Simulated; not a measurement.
# Si_i (6-fold void) in SiC (F-43m), charge 0

How does the lattice of SiC (F-43m) respond to Si_i (6-fold void) at charge 0, and which states lie at the filling edge? The model is a cell of 54 host atoms with 1 Si put in.

Program: an electronic-structure code. Level of theory: plane-wave PAW DFT, PBE; relaxation and single points of a defect supercell. Results are calculated unless marked as measured.

**1. Set-up**

The cell holds 55 atoms: 28 Si and 27 C. Its edges and angles: a = 9.290 Å, b = 9.290 Å, c = 9.290 Å, α = 60.0°, β = 60.0°, γ = 60.0°. It derives from SiC (space group F-43m). Nearest the centre at fractional (0.208, 0.208, 0.708): Si55 at 0.00 Å, C6 at 1.82 Å, Si23 at 1.82 Å, Si11 at 1.82 Å, C24 at 1.82 Å, C12 at 1.82 Å, Si29 at 1.82 Å, C22 at 2.84 Å.

Structure file:

```xyz
55
Lattice="0.0000 6.5691 6.5691 6.5691 0.0000 6.5691 6.5691 6.5691 0.0000" Properties=species:S:1:pos:R:3 pbc="T T T"
Si    0.0000    0.0000    0.0000
C     1.0948    1.0948    1.0948
Si    2.1897    2.1897    0.0000
C     3.2845    3.2845    1.0948
Si    4.3794    4.3794    0.0000
C     5.4742    5.4742    1.0948
Si    2.1897    0.0000    2.1897
C     3.2845    1.0948    3.2845
Si    4.3794    2.1897    2.1897
C     5.4742    3.2845    3.2845
Si    6.5691    4.3794    2.1897
C     7.6639    5.4742    3.2845
Si    4.3794    0.0000    4.3794
C     5.4742    1.0948    5.4742
Si    6.5691    2.1897    4.3794
C     7.6639    3.2845    5.4742
Si    8.7588    4.3794    4.3794
C     9.8536    5.4742    5.4742
Si    0.0000    2.1897    2.1897
C     1.0948    3.2845    3.2845
Si    2.1897    4.3794    2.1897
C     3.2845    5.4742    3.2845
Si    4.3794    6.5691    2.1897
C     5.4742    7.6639    3.2845
Si    2.1897    2.1897    4.3794
C     3.2845    3.2845    5.4742
Si    4.3794    4.3794    4.3794
C     5.4742    5.4742    5.4742
Si    6.5691    6.5691    4.3794
C     7.6639    7.6639    5.4742
Si    4.3794    2.1897    6.5691
C     5.4742    3.2845    7.6639
Si    6.5691    4.3794    6.5691
C     7.6639    5.4742    7.6639
Si    8.7588    6.5691    6.5691
C     9.8536    7.6639    7.6639
Si    0.0000    4.3794    4.3794
C     1.0948    5.4742    5.4742
Si    2.1897    6.5691    4.3794
C     3.2845    7.6639    5.4742
Si    4.3794    8.7588    4.3794
C     5.4742    9.8536    5.4742
Si    2.1897    4.3794    6.5691
C     3.2845    5.4742    7.6639
Si    4.3794    6.5691    6.5691
C     5.4742    7.6639    7.6639
Si    6.5691    8.7588    6.5691
C     7.6639    9.8536    7.6639
Si    4.3794    4.3794    8.7588
C     5.4742    5.4742    9.8536
Si    6.5691    6.5691    8.7588
C     7.6639    7.6639    9.8536
Si    8.7588    8.7588    8.7588
C     9.8536    9.8536    9.8536
Si    6.0217    6.0217    2.7371
```

The host's dielectric constants go in as inputs: 7.06 for the electrons alone, 10.43 with the ions, computed on the host (DFPT, PBEsol, on the r2SCAN cell), and a cell off the functional's own equilibrium shifts the ionic part.

The cell's shortest repeat is 9.3 Å.

**2. Relaxation, PBE**

Each atom starts 0.05 Å or so off its site in a random direction: a symmetric start keeps its symmetry, and would miss off-centre moves and Jahn–Teller distortions. Forces are taken at the zone centre alone.

The input, q0.relax_smeared/input.yaml:

```yaml
crystal:
  lattice:
    - [0.0, 2.18969493, 2.18969493]
    - [2.18969493, 0.0, 2.18969493]
    - [2.18969493, 2.18969493, 0.0]
  atoms:
    - { symbol: Si, position: [0.0, 0.0, 0.0] }
    - { symbol: C, position: [0.25, 0.25, 0.25] }
  supercell: [3, 3, 3]
  defects:
    - { interstitial: { symbol: Si, position: [0.208333, 0.208333, 0.708333] } }
basis:
  ecutwfc: 420
  xc_grid: 2
hamiltonian:
  xc: pbe
  pseudopotentials: { kind: paw, paw: { folder: soft_1 } }
kpoints:
  mp_grid: { grid: [1, 1, 1] }
scf:
  occupations: { method: fermi_dirac, width: 0.01 }
  max_iter: 60
output:
  forces: true
  charged_corrections: { epsilon: 7.06, static_epsilon: 10.43 }
relax:
  f_tol: 0.01
  max_steps: 80
  random_displacement: { amplitude: 0.05, seed: 3413 }
checkpoint:
  write: "../q0.relax_smeared.run"
  compress: false
  write_wavefunctions: true
  write_every: 100000
```

Run with:

```sh
dft run input.yaml --threads 4 --pin off --max-ram 7536MiB --backend cpu --events-out ev --progress --plain --runs-dir out
```

Numbers of over 12 decimals in the logs are rounded to 6 here.

The log of the run:

```text
[... repeated set-up lines and file paths are left out, and long positions are rounded to six places ...]
Engine: dft, aarch64-unknown-linux-gnu
Pseudopotentials: kind: paw
Pseudopotential: Si, paw, valence charge 4, recommended cutoff 420 eV (normal), soft_1/Si.paw
Pseudopotential: C, paw, valence charge 4, recommended cutoff 420 eV (normal), soft_1/C.paw
Functional definition: PBE
  parameter kappa = 0.804
  parameter beta = 0.066725
  exchange = pbe_x(kappa = kappa, mu = beta*pi^2/3)
  correlation = pbe_c(beta = beta)
Crystal: 55 atoms, lattice volume = 566.950 Å³
Basis set: ecut = 420 eV, 11017 PW (Γ), exchange–correlation on 128×128×128 points (8 copies of the dense FFT grid, shifted against one another)
Bands: 165, of which v1, the nominal top of the filled ones, is band 110 counted from 1 (109 counted from 0)
Symmetry: 1 space group operations
k-points: 1
Non-local potential: Si, projectors of the file, l = 0: 2, l = 1: 2, l = 2: 1
Non-local potential: C, projectors of the file, l = 0: 2, l = 1: 2, l = 2: 1
PAW form: soft (Blöchl's): semilocal exchange-correlation on the pseudo side does not see the compensation charge
PAW one-centre angular grid: Si, 110 points (default); XC on 64 Gauss nodes
PAW one-centre angular grid: C, 110 points (default); XC on 64 Gauss nodes
Initial density: superposition of atomic densities (chi_scale 0.1, normalization cell, long waves kept (reshape's long-wave potential 0.08 eV rms))
Initial wavefunctions: pseudopotential atomic-orbital guess
Functional: x = pbe(κ = 0.804, μ = 0.219515), c = pbe(β = 0.066725)
SCF iter   1: F=—  HF=-24603.518585 eV  |F-HF|=—  |Δ(HF+E_count)|=         —  Δρ=1.43e-1  dr2=1.48e2  ethr=3.10e-3  ⟨swp⟩=7.0  Hψ=826  notcnv=0  defer=16
preconditioner: auto → Resta (q_TF=auto, 2.330 Å⁻¹)  ε∞=4.5  [insulator: Δε(μ)=0.185 eV  Ē_g=12.393 eV  σ=0.010 eV  W_gap=1.00  n_scr=112 (ndim 8)  ℏωp=23.1 eV  f_vac=0.000  D(μ)=0.04/eV (n_scr^D=0)  ε∞_Penn≈4.5]
SCF iter   2: F=—  HF=-24561.118481 eV  |F-HF|=—  |Δ(HF+E_count)|=    4.24e1  Δρ=5.11e-2  dr2=1.54e1  ethr=3.10e-3  ⟨swp⟩=3.0  Hψ=356  notcnv=0  defer=50
SCF iter   3: F=—  HF=-24558.385444 eV  |F-HF|=—  |Δ(HF+E_count)|=    2.73e0  Δρ=2.42e-2  dr2=4.36e0  ethr=3.10e-3  ⟨swp⟩=4.0  Hψ=235  notcnv=0  defer=50
SCF iter   4: F=—  HF=-24557.824531 eV  |F-HF|=—  |Δ(HF+E_count)|=   5.61e-1  Δρ=1.21e-2  dr2=1.21e0  ethr=1.98e-3  ⟨swp⟩=4.0  Hψ=207  notcnv=0  defer=48
SCF iter   5: F=—  HF=-24557.800973 eV  |F-HF|=—  |Δ(HF+E_count)|=   2.36e-2  Δρ=6.30e-3  dr2=3.81e-1  ethr=5.48e-4  ⟨swp⟩=3.0  Hψ=128  notcnv=0  defer=48
SCF iter   6: F=—  HF=-24557.793729 eV  |F-HF|=—  |Δ(HF+E_count)|=   7.24e-3  Δρ=2.74e-3  dr2=5.65e-2  ethr=1.73e-4  ⟨swp⟩=2.0  Hψ=124  notcnv=0  defer=48
SCF iter   7: F=—  HF=-24557.796192 eV  |F-HF|=—  |Δ(HF+E_count)|=   2.46e-3  Δρ=1.59e-3  dr2=2.55e-2  ethr=2.57e-5  ⟨swp⟩=2.0  Hψ=206  notcnv=0  defer=48
SCF iter   8: F=—  HF=-24557.796964 eV  |F-HF|=—  |Δ(HF+E_count)|=   7.72e-4  Δρ=9.34e-4  dr2=9.33e-3  ethr=1.16e-5  ⟨swp⟩=2.0  Hψ=125  notcnv=0  defer=48
SCF iter   9: F=—  HF=-24557.797374 eV  |F-HF|=—  |Δ(HF+E_count)|=   4.10e-4  Δρ=3.42e-4  dr2=9.02e-4  ethr=4.24e-6  ⟨swp⟩=2.0  Hψ=118  notcnv=0  defer=48
SCF iter  10: F=—  HF=-24557.798052 eV  |F-HF|=—  |Δ(HF+E_count)|=   6.78e-4  Δρ=2.89e-4  dr2=8.26e-4  ethr=4.10e-7  ⟨swp⟩=2.0  Hψ=166  notcnv=0  defer=48
SCF iter  11: F=—  HF=-24557.798112 eV  |F-HF|=—  |Δ(HF+E_count)|=   6.06e-5  Δρ=5.21e-5  dr2=1.89e-5  ethr=3.75e-7  ⟨swp⟩=2.0  Hψ=118  notcnv=0  defer=48
SCF iter  12: F=-24557.798122 eV  HF=-24557.798122 eV  |F-HF|=6.10e-9  |Δ(HF+E_count)|=   9.93e-6  Δρ=1.65e-5  dr2=1.60e-6  ethr=1.14e-9  ⟨swp⟩=4.0  Hψ=628  notcnv=0
SCF 1 converged in 12 iterations: F = -24557.798122 eV  dr2 = 1.60e-6
  greatest PAW one-centre occupation: 0.731 electrons in one spin orbital (limit 2), on the Si atom at site 54 (counted from 0), in its partial waves of l = 0
relax step   1: F+E_penalty+E_count = -24557.79812233 eV  Δ(F+E_penalty+E_count) = +0.000e0 eV  max|allowed force component| = 1.333e1 eV/Å  Δτ_max = 0.0000 Å  (12 SCF iters, dr2 threshold 2.50e-6 eV, accepted)
[... the SCF cycles and remarks between the steps are left out from here to the last step ...]
relax step   2: F+E_penalty+E_count = -24563.88461739 eV  Δ(F+E_penalty+E_count) = -6.086e0 eV  max|allowed force component| = 4.798e0 eV/Å  Δτ_max = 0.1772 Å  (8 SCF iters, dr2 threshold 1.00e-4 eV, accepted)
relax step   3: F+E_penalty+E_count = -24565.65403447 eV  Δ(F+E_penalty+E_count) = -1.769e0 eV  max|allowed force component| = 1.470e0 eV/Å  Δτ_max = 0.2000 Å  (6 SCF iters, dr2 threshold 1.00e-4 eV, accepted)
relax step   4: F+E_penalty+E_count = -24566.28753956 eV  Δ(F+E_penalty+E_count) = -6.335e-1 eV  max|allowed force component| = 7.743e-1 eV/Å  Δτ_max = 0.1919 Å  (5 SCF iters, dr2 threshold 1.00e-4 eV, accepted)
relax step   5: F+E_penalty+E_count = -24566.52393434 eV  Δ(F+E_penalty+E_count) = -2.364e-1 eV  max|allowed force component| = 1.101e0 eV/Å  Δτ_max = 0.1275 Å  (5 SCF iters, dr2 threshold 5.63e-5 eV, accepted)
relax step   6: F+E_penalty+E_count = -24566.69469413 eV  Δ(F+E_penalty+E_count) = -1.708e-1 eV  max|allowed force component| = 9.037e-1 eV/Å  Δτ_max = 0.1186 Å  (5 SCF iters, dr2 threshold 1.00e-4 eV, accepted)
relax step   7: F+E_penalty+E_count = -24566.93564435 eV  Δ(F+E_penalty+E_count) = -2.410e-1 eV  max|allowed force component| = 4.102e-1 eV/Å  Δτ_max = 0.2000 Å  (5 SCF iters, dr2 threshold 1.00e-4 eV, accepted)
relax step   8: F+E_penalty+E_count = -24567.00136504 eV  Δ(F+E_penalty+E_count) = -6.572e-2 eV  max|allowed force component| = 4.517e-1 eV/Å  Δτ_max = 0.0698 Å  (5 SCF iters, dr2 threshold 3.47e-5 eV, accepted)
relax step   9: F+E_penalty+E_count = -24567.14724455 eV  Δ(F+E_penalty+E_count) = -1.459e-1 eV  max|allowed force component| = 4.327e-1 eV/Å  Δτ_max = 0.2000 Å  (5 SCF iters, dr2 threshold 4.20e-5 eV, accepted)
relax step  10: F+E_penalty+E_count = -24567.31260411 eV  Δ(F+E_penalty+E_count) = -1.654e-1 eV  max|allowed force component| = 6.816e-1 eV/Å  Δτ_max = 0.1986 Å  (5 SCF iters, dr2 threshold 1.00e-4 eV, accepted)
relax step  11: F+E_penalty+E_count = -24567.44941171 eV  Δ(F+E_penalty+E_count) = -1.368e-1 eV  max|allowed force component| = 1.380e0 eV/Å  Δτ_max = 0.1992 Å  (5 SCF iters, dr2 threshold 1.00e-4 eV, accepted)
relax step  12: F+E_penalty+E_count = -24567.70969887 eV  Δ(F+E_penalty+E_count) = -2.603e-1 eV  max|allowed force component| = 1.883e-1 eV/Å  Δτ_max = 0.1359 Å  (5 SCF iters, dr2 threshold 1.00e-4 eV, accepted)
relax step  13: F+E_penalty+E_count = -24567.71932407 eV  Δ(F+E_penalty+E_count) = -9.625e-3 eV  max|allowed force component| = 8.366e-2 eV/Å  Δτ_max = 0.0204 Å  (5 SCF iters, dr2 threshold 2.22e-6 eV, accepted)
relax step  14: F+E_penalty+E_count = -24567.71983972 eV  Δ(F+E_penalty+E_count) = -5.157e-4 eV  max|allowed force component| = 2.128e-2 eV/Å  Δτ_max = 0.0053 Å  (5 SCF iters, dr2 threshold 4.37e-7 eV, accepted)
SCF iter   1: F=—  HF=-24567.719591 eV  |F-HF|=—  |Δ(HF+E_count)|=         —  Δρ=1.15e-4  dr2=8.56e-5  ethr=3.69e-7  ⟨swp⟩=4.0  Hψ=384  notcnv=0  defer=50
SCF iter   2: F=—  HF=-24567.719938 eV  |F-HF|=—  |Δ(HF+E_count)|=   3.47e-4  Δρ=5.62e-5  dr2=1.85e-5  ethr=3.89e-8  ⟨swp⟩=3.0  Hψ=273  notcnv=0  defer=50
SCF iter   3: F=—  HF=-24567.719933 eV  |F-HF|=—  |Δ(HF+E_count)|=   5.32e-6  Δρ=1.11e-5  dr2=5.55e-7  ethr=8.42e-9  ⟨swp⟩=2.0  Hψ=210  notcnv=0  defer=50
SCF iter   4: F=-24567.719933 eV  HF=-24567.719933 eV  |F-HF|=9.17e-9  |Δ(HF+E_count)|=   4.57e-8  Δρ=2.99e-6  dr2=4.99e-8  ethr=4.55e-11  ⟨swp⟩=5.0  Hψ=581  notcnv=0
SCF 15 converged in 4 iterations: F = -24567.719933 eV  dr2 = 4.99e-8
relax step  15: F+E_penalty+E_count = -24567.71993263 eV  Δ(F+E_penalty+E_count) = -9.291e-5 eV  max|allowed force component| = 4.525e-3 eV/Å  Δτ_max = 0.0014 Å  (4 SCF iters, accepted)
NSCF: frozen V_eff on 1 k-points
the band table was solved once a step of the walk had ended and its energy, with any forces and stress, was formed, with the checks that follow a solve (875 applications of the Hamiltonian). They found nothing against the state; [...]
SCF converged after 4 iterations
Free energy (F): -24567.719933 eV
Harris-Foulkes:  -24567.719933 eV  (|F-HF|=9.17e-9)
Internal energy: -24567.719933 eV  (E = F + TS)
E sigma→0 (E₀):  -24567.719933 eV
Fermi energy:    11.274694 eV
--- Per-component energies (eV) ---
  E_band       = 848.600223
  E_kinetic    = 3700.801370
  E_local      = -2628.806104  (includes V_loc(G=0)·N_el)
  E_nonlocal   = 1231.407254
  E_hartree    = 898.170563
  E_xc         = -2915.301116
  E_vxc        = -2990.797118  (∫ρ·V_xc dr)
  E_paw        = -17030.766562  (= ΣΔE_a)
  E_vpaw       = -260.347805  (= ΣTr[D̂ρ^β])
  E_aug_tail   = 0.001441  (compensation charges beyond the density's cutoff)
  E_ewald      = -7823.226779
  E_smearing   = -0.000000  (= −TS)
  E_closure    = -0.000000  (closes the sum)
  Σ components = -24567.719933   (vs F -24567.719933, Δ=0.00e0)
--- Forces (eV/Å), atoms counted from 1 ---
  atom   1  Si     0.00072473     0.00232959     0.00045236
  atom   2  C      0.00014165    -0.00086947     0.00053507
  [... 3 atoms left out ...]
  atom   6  C      0.00103277     0.00092289     0.00127671
  [... 3 atoms left out ...]
  atom  10  C     -0.00108105    -0.00143140    -0.00026256
  atom  11  Si     0.00012996    -0.00266145     0.00131850
  atom  12  C     -0.00016862     0.00146711     0.00031534
  [... 9 atoms left out ...]
  atom  22  C     -0.00072473    -0.00100835     0.00087508
  atom  23  Si     0.00075472     0.00330741     0.00232297
  atom  24  C      0.00005886     0.00149748     0.00028581
  [... 4 atoms left out ...]
  atom  29  Si     0.00224603     0.00074908     0.00058847
  [... 25 atoms left out ...]
  atom  55  Si    -0.00017577     0.00289929    -0.00172634
  max |Σ_I F_I| component: 5.43e-5 eV/Å
--- Band table (eV) ---
  k-point 0: bands = ["-6.0127", "-4.5744", "-4.1191", "-3.8969", [... 157 left out ...] "17.8984", "18.2341", "18.3559", "18.4176"]
--- Relaxed structure (15 steps of the walk, 15 accepted, 0 SCFs on fresh bases) ---
  F+E_penalty+E_count = -24567.71993263 eV   max|allowed force component| = 4.525e-3 eV/Å
  atoms:
    - { symbol: Si, position: [-0.001250, -0.006408, 0.002840] }
    - { symbol: C, position: [0.083308, 0.080000, 0.082790] }
    [... 3 atoms left out ...]
    - { symbol: C, position: [0.081139, 0.072642, 0.754964] }
    [... 3 atoms left out ...]
    - { symbol: C, position: [0.079191, 0.414951, 0.415022] }
    - { symbol: Si, position: [0.004517, 0.323010, 0.663393] }
    - { symbol: C, position: [0.085241, 0.412727, 0.749999] }
    [... 9 atoms left out ...]
    - { symbol: C, position: [0.419133, 0.072640, 0.416983] }
    - { symbol: Si, position: [0.333788, -0.021676, 0.669633] }
    - { symbol: C, position: [0.423473, 0.050102, 0.759290] }
    [... 4 atoms left out ...]
    - { symbol: Si, position: [0.299527, 0.476831, 0.635313] }
    [... 25 atoms left out ...]
    - { symbol: Si, position: [0.299509, 0.249021, 0.635305] }
```

Run time: 26 s. Hardware: 4 threads of Arm Neoverse V2, shared host; peak memory 0.64 GiB; 94 s of CPU time.

Relaxation path:

```tsv
step	energy less that of the first step (eV)	largest force component (eV/Å)
1	0.0000	13.3317
2	-6.0865	4.7979
3	-7.8559	1.4700
4	-8.4894	0.7743
5	-8.7258	1.1007
6	-8.8966	0.9037
7	-9.1375	0.4102
8	-9.2032	0.4517
9	-9.3491	0.4327
10	-9.5145	0.6816
11	-9.6513	1.3803
12	-9.9116	0.1883
13	-9.9212	0.0837
14	-9.9217	0.0213
15	-9.9218	0.0045
```

The atoms that moved most (Å, from the sites as typed, ahead of the random displacement, the mean shift of all atoms taken out):

```tsv
atom	dx	dy	dz	length
Si29	0.738	-0.440	0.719	1.120
Si55	-0.211	0.107	0.864	0.896
C24	-0.156	0.093	-0.176	0.253
C30	0.136	0.093	0.116	0.202
Si23	-0.121	0.010	-0.141	0.187
Si35	0.102	0.010	0.082	0.131
Si27	-0.020	-0.004	-0.108	0.110
C36	-0.010	0.094	-0.030	0.099
```

The largest force component ends at 0.0045 eV/Å, within the tolerance of 0.01 eV/Å. The energy fell by 9.92 eV, counted from the randomly displaced start.

Neighbours of Si55 at the end:

```tsv
atom	distance (Å)
C24	1.771
C12	1.970
C28	1.971
Si29	2.116
Si23	2.242
Si27	2.373
Si11	2.373
C22	2.699
C6	2.699
```

Among the bonds that opened: Si29–C24 1.90 to 3.25 Å.

Among the atoms that came to bonding distance: Si27–Si55 2.37 Å (from 2.84); C28–Si55 1.97 Å (from 2.84); Si29–Si17 2.37 Å (from 3.10).

[end of part 1 of 2]

[Logs are printed without paths, hosts, clocks, repeated set-up lines and the standing remarks that a program may print on its own settings, such as how far it seeks lower states.]

[Hosts, paths, dates, database ids (printed as entryN), source tags and the programs' standing remarks are cut or masked in the printed files.]

[A defect's name tells the site on which it was built; relaxed atoms can leave that site.]

[For some hosts the program warned that the k-mesh of the response run may be too coarse for force constants and the static dielectric constant; such warnings are not shown here.]
